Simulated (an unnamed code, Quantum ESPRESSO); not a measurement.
# NaCl (Fm-3m): what a setting does to the phonons, part 2 of 2

Which settings are enough for the phonons of NaCl (Fm-3m)?

Quantum ESPRESSO 7.5; DFT PBEsol, scalar-relativistic, plane waves, GBRV ultrasoft pseudopotentials.

So far. Step 7 (Modes along a direction of q (1 0 0)): The field moves one mode, from 167 to 255 cm⁻¹; the others stay. Step 19 (The series together: k divisions): The modes lie up to 33.7 cm⁻¹ from the reference run of the series, and 0.00 cm⁻¹ in the run next to it.

The database entry behind the starting cell differs from later determinations by our own check (an axis about 0.4 % short against later determinations), so it need not match the best structure at ambient conditions.

## Step 27: Ground state, volume × 1.06

Contents of scf.in:

```
&control
   calculation = 'scf'
   prefix = 'x'
   outdir = './tmp'
   pseudo_dir = './pseudo'
   tprnfor = .true.
   tstress = .true.
/
&system
   ibrav = 0
   nat = 2
   ntyp = 2
   ecutwfc = 45.0
   ecutrho = 270.0
   occupations = 'fixed'
   nbnd = 10
/
&electrons
   conv_thr = 1.0d-12
   mixing_beta = 0.7
   electron_maxstep = 100
/
ATOMIC_SPECIES
 Na     22.9898  Na.upf
 Cl     35.4500  Cl.upf
CELL_PARAMETERS angstrom
    -2.860018177    0.000000000    2.860018177
     0.000000000    2.860018177    2.860018177
    -2.860018177    2.860018177    0.000000000
ATOMIC_POSITIONS crystal
 Na     0.000000000   0.000000000   0.000000000
 Cl     0.500000000   0.500000000   0.500000000
K_POINTS automatic
 8 8 8 0 0 0
```

Run with:

```bash
> OMP_NUM_THREADS=1 mpirun -n 2 pw.x -nk 2 -in scf.in > scf.out
```

Read from the output:

| Item | Value |
| --- | --- |
| volume per atom | 23.39 Å³ |
| pressure | -1.338 GPa |
| gap on the k-mesh | 4.784 eV |

## Step 28: Response at one wavevector, volume × 1.06

It starts from a fresh copy of the ground state of step 27.

Contents of ph.in:

```
phonons
&inputph
   prefix = 'x'
   outdir = './tmp'
   fildyn = 's.dyn'
   tr2_ph = 1.0d-18
/
-0.353553390608 -0.353553390608 0.353553390608
```

Run with:

```bash
> OMP_NUM_THREADS=1 mpirun -n 2 ph.x -nk 2 -in ph.in > ph.out
```

This step gave:

```yaml
lowest_mode_on_the_q_mesh_acoustic_ones_at_the_zone_centre_apart: 98.43 cm⁻¹
```

Frequencies (cm⁻¹) at each irreducible wavevector; negative means imaginary. Frequencies by wavevector:

```tsv
q (fractions)	star	mode 1	mode 2	mode 3	mode 4	mode 5	mode 6
0.5 0 0	4	98.43	98.43	116.8	116.8	157.5	201.6
```

The highest mode lies at 201.6 cm⁻¹, -6.5 from the run before, and the lowest at 98.4 cm⁻¹.

## Step 29: The series together: V/V0

No sum rule. Series, by row:

```tsv
V/V0 (atoms not relaxed)	mode 1 (cm⁻¹)	mode 2 (cm⁻¹)	mode 3 (cm⁻¹)	mode 4 (cm⁻¹)	mode 5 (cm⁻¹)	mode 6 (cm⁻¹)	pressure (GPa)
0.94	131.2	131.2	155.4	155.4	185.1	230.9	1.82
0.97	122.4	122.4	145	145	177.4	222.7	0.82
1	114	114	135.1	135.1	170.2	215.1	-0.03
1.03	106.1	106.1	125.8	125.8	163.7	208.1	-0.74
1.06	98.43	98.43	116.8	116.8	157.5	201.6	-1.34
```

## Step 30: A second program

The same cell goes through another code, with its own cutoff. The potentials differ. Its k mesh is centred on Γ.

This step: DFT PBEsol, scalar-relativistic, plane waves, PseudoDojo norm-conserving pseudopotentials (unnamed code).

Contents of input.yaml:

```yaml
crystal:
  lattice:
    - [-2.805004129, 0.0, 2.805004129]
    - [0.0, 2.805004129, 2.805004129]
    - [-2.805004129, 2.805004129, 0.0]
  atoms:
    - { symbol: Na, position: [0.0, 0.0, 0.0] }
    - { symbol: Cl, position: [0.5, 0.5, 0.5] }
kpoints:
  mp_grid: { grid: [8, 8, 8] }
hamiltonian:
  xc: pbesol
  pseudopotentials: { kind: nc, accuracy: standard }
scf:
  occupations: { method: fixed }
output:
  eigenvalues: true
phonons:
  method: dfpt
  dielectric: true
  rigid_motions: translations
```

Run with:

```bash
> dft run input.yaml --threads 2 --pin off --max-ram 4096MiB --backend cpu --events-out ev --progress --plain --runs-dir out
```

It took 19 s on 2 threads; peak memory 0.84 GiB.

Read from the output:

```
gap on the k-mesh                                : 4.995 eV
volume per atom                                  : 22.07 Å³
sum-rule residual before enforcement             : 0.01166 eV/Å²
miss of the charge sum rule                      : 1.40e-4 e
highest optical zone-centre mode (no LO-TO term) : 165.2 cm⁻¹
lowest optical zone-centre mode                  : 165.2 cm⁻¹
largest Born charge in size (third of the trace) : 1.094 e
mean static dielectric constant                  : 6.077
highest mode moved by the LO-TO term             : 254.0 cm⁻¹
```

Transverse modes. Infrared lines, with heights relative to the strongest:

```tsv
position (cm⁻¹)	label	IR intensity ((D/Å)²/amu), degenerate modes summed, relative
165	T1u	100
```

## Step 31: Side by side: QE GBRV and the unnamed code, PseudoDojo

Worked out from the results:

| Property | Result |
| --- | --- |
| root-mean-square difference | 1.66 cm⁻¹ |
| largest difference | 1.66 cm⁻¹ |

Frequencies side by side, by row:

```tsv
q (reciprocal lattice)	mode	QE GBRV (cm⁻¹)	unnamed code, PseudoDojo (cm⁻¹)
0 0 0	1	0	0
0 0 0	2	0	0
0 0 0	3	0	0
0 0 0	4	166.8	165.2
0 0 0	5	166.8	165.2
0 0 0	6	166.8	165.2
```

The two runs side by side. Further quantities:

```tsv
quantity	QE GBRV	unnamed code, PseudoDojo
mean ε∞	2.569	2.569
largest Born charge in size (e; the first before, the second after the charge sum rule)	1.095	1.094
summed IR intensity ((D/Å)²/amu)	5.95	5.942
```

At the zone centre the largest difference (acoustic modes at Γ apart) is 1.0 % of the highest mode.

## Step 32: What came out

```
space group after relaxation                                                             : Fm-3m
volume per atom                                                                          : 22.1 Å³
gap on the k-mesh                                                                        : 4.99 eV
highest optical zone-centre mode (no LO-TO term)                                         : 166.8 cm⁻¹
highest mode moved by the LO-TO term                                                     : 255.2 cm⁻¹
mean high-frequency dielectric constant                                                  : 2.57
largest Born charge in size (third of the trace)                                         : 1.09 e
mean static dielectric constant                                                          : 6.01
imaginary optical modes at the zone centre (no q mesh in this session from this program) : none
shift between the two tightest values of k divisions                                     : 0 cm⁻¹
largest difference from the unnamed code, PseudoDojo                                               : 1.66 cm⁻¹
```

What this shows: Over the series in V/V0 the highest listed mode runs from 201.6 to 230.9 cm⁻¹. The step to the tightest k divisions moves no mode (acoustic ones at Γ apart) by more than 0.05 cm⁻¹, and from k divisions 4 on these modes hold within 1 cm⁻¹ of the tightest run. Over the series in k divisions the highest listed mode runs from 215.1 to 215.9 cm⁻¹. At the PBEsol level the optical modes of NaCl (Fm-3m) at the zone centre (no LO-TO term) lie at 167 cm⁻¹. Along the directions run, the highest mode that the macroscopic field moves lies at 255 cm⁻¹. Lattice motion raises the mean dielectric constant from 2.569 to 6.013. The Born charge of Na is 1.095 e against a formal charge of +1, close to the ionic value. The Lyddane-Sachs-Teller relation holds: (ωLO/ωTO)² is 2.34 and ε₀/ε∞ is 2.34. QE GBRV and the unnamed code, PseudoDojo differ by 1.7 cm⁻¹ in the root mean square and by 1.7 cm⁻¹ at most, 1.0 % of the highest mode compared (acoustic modes at Γ left out); the two use different potentials, and the cell was not relaxed for the second set. These are harmonic frequencies at zero temperature: anharmonic shifts and linewidths and thermal expansion are left out.

[Host names and launcher messages were left out of these logs when they were recorded.]

[Logs are printed without paths, hosts, clocks, repeated set-up lines and the standing remarks that a program may print on its own settings, such as how far it seeks lower states.]

[Hosts, paths, dates, database ids (printed as entryN), source tags and the programs' standing remarks are cut or masked in the printed files.]
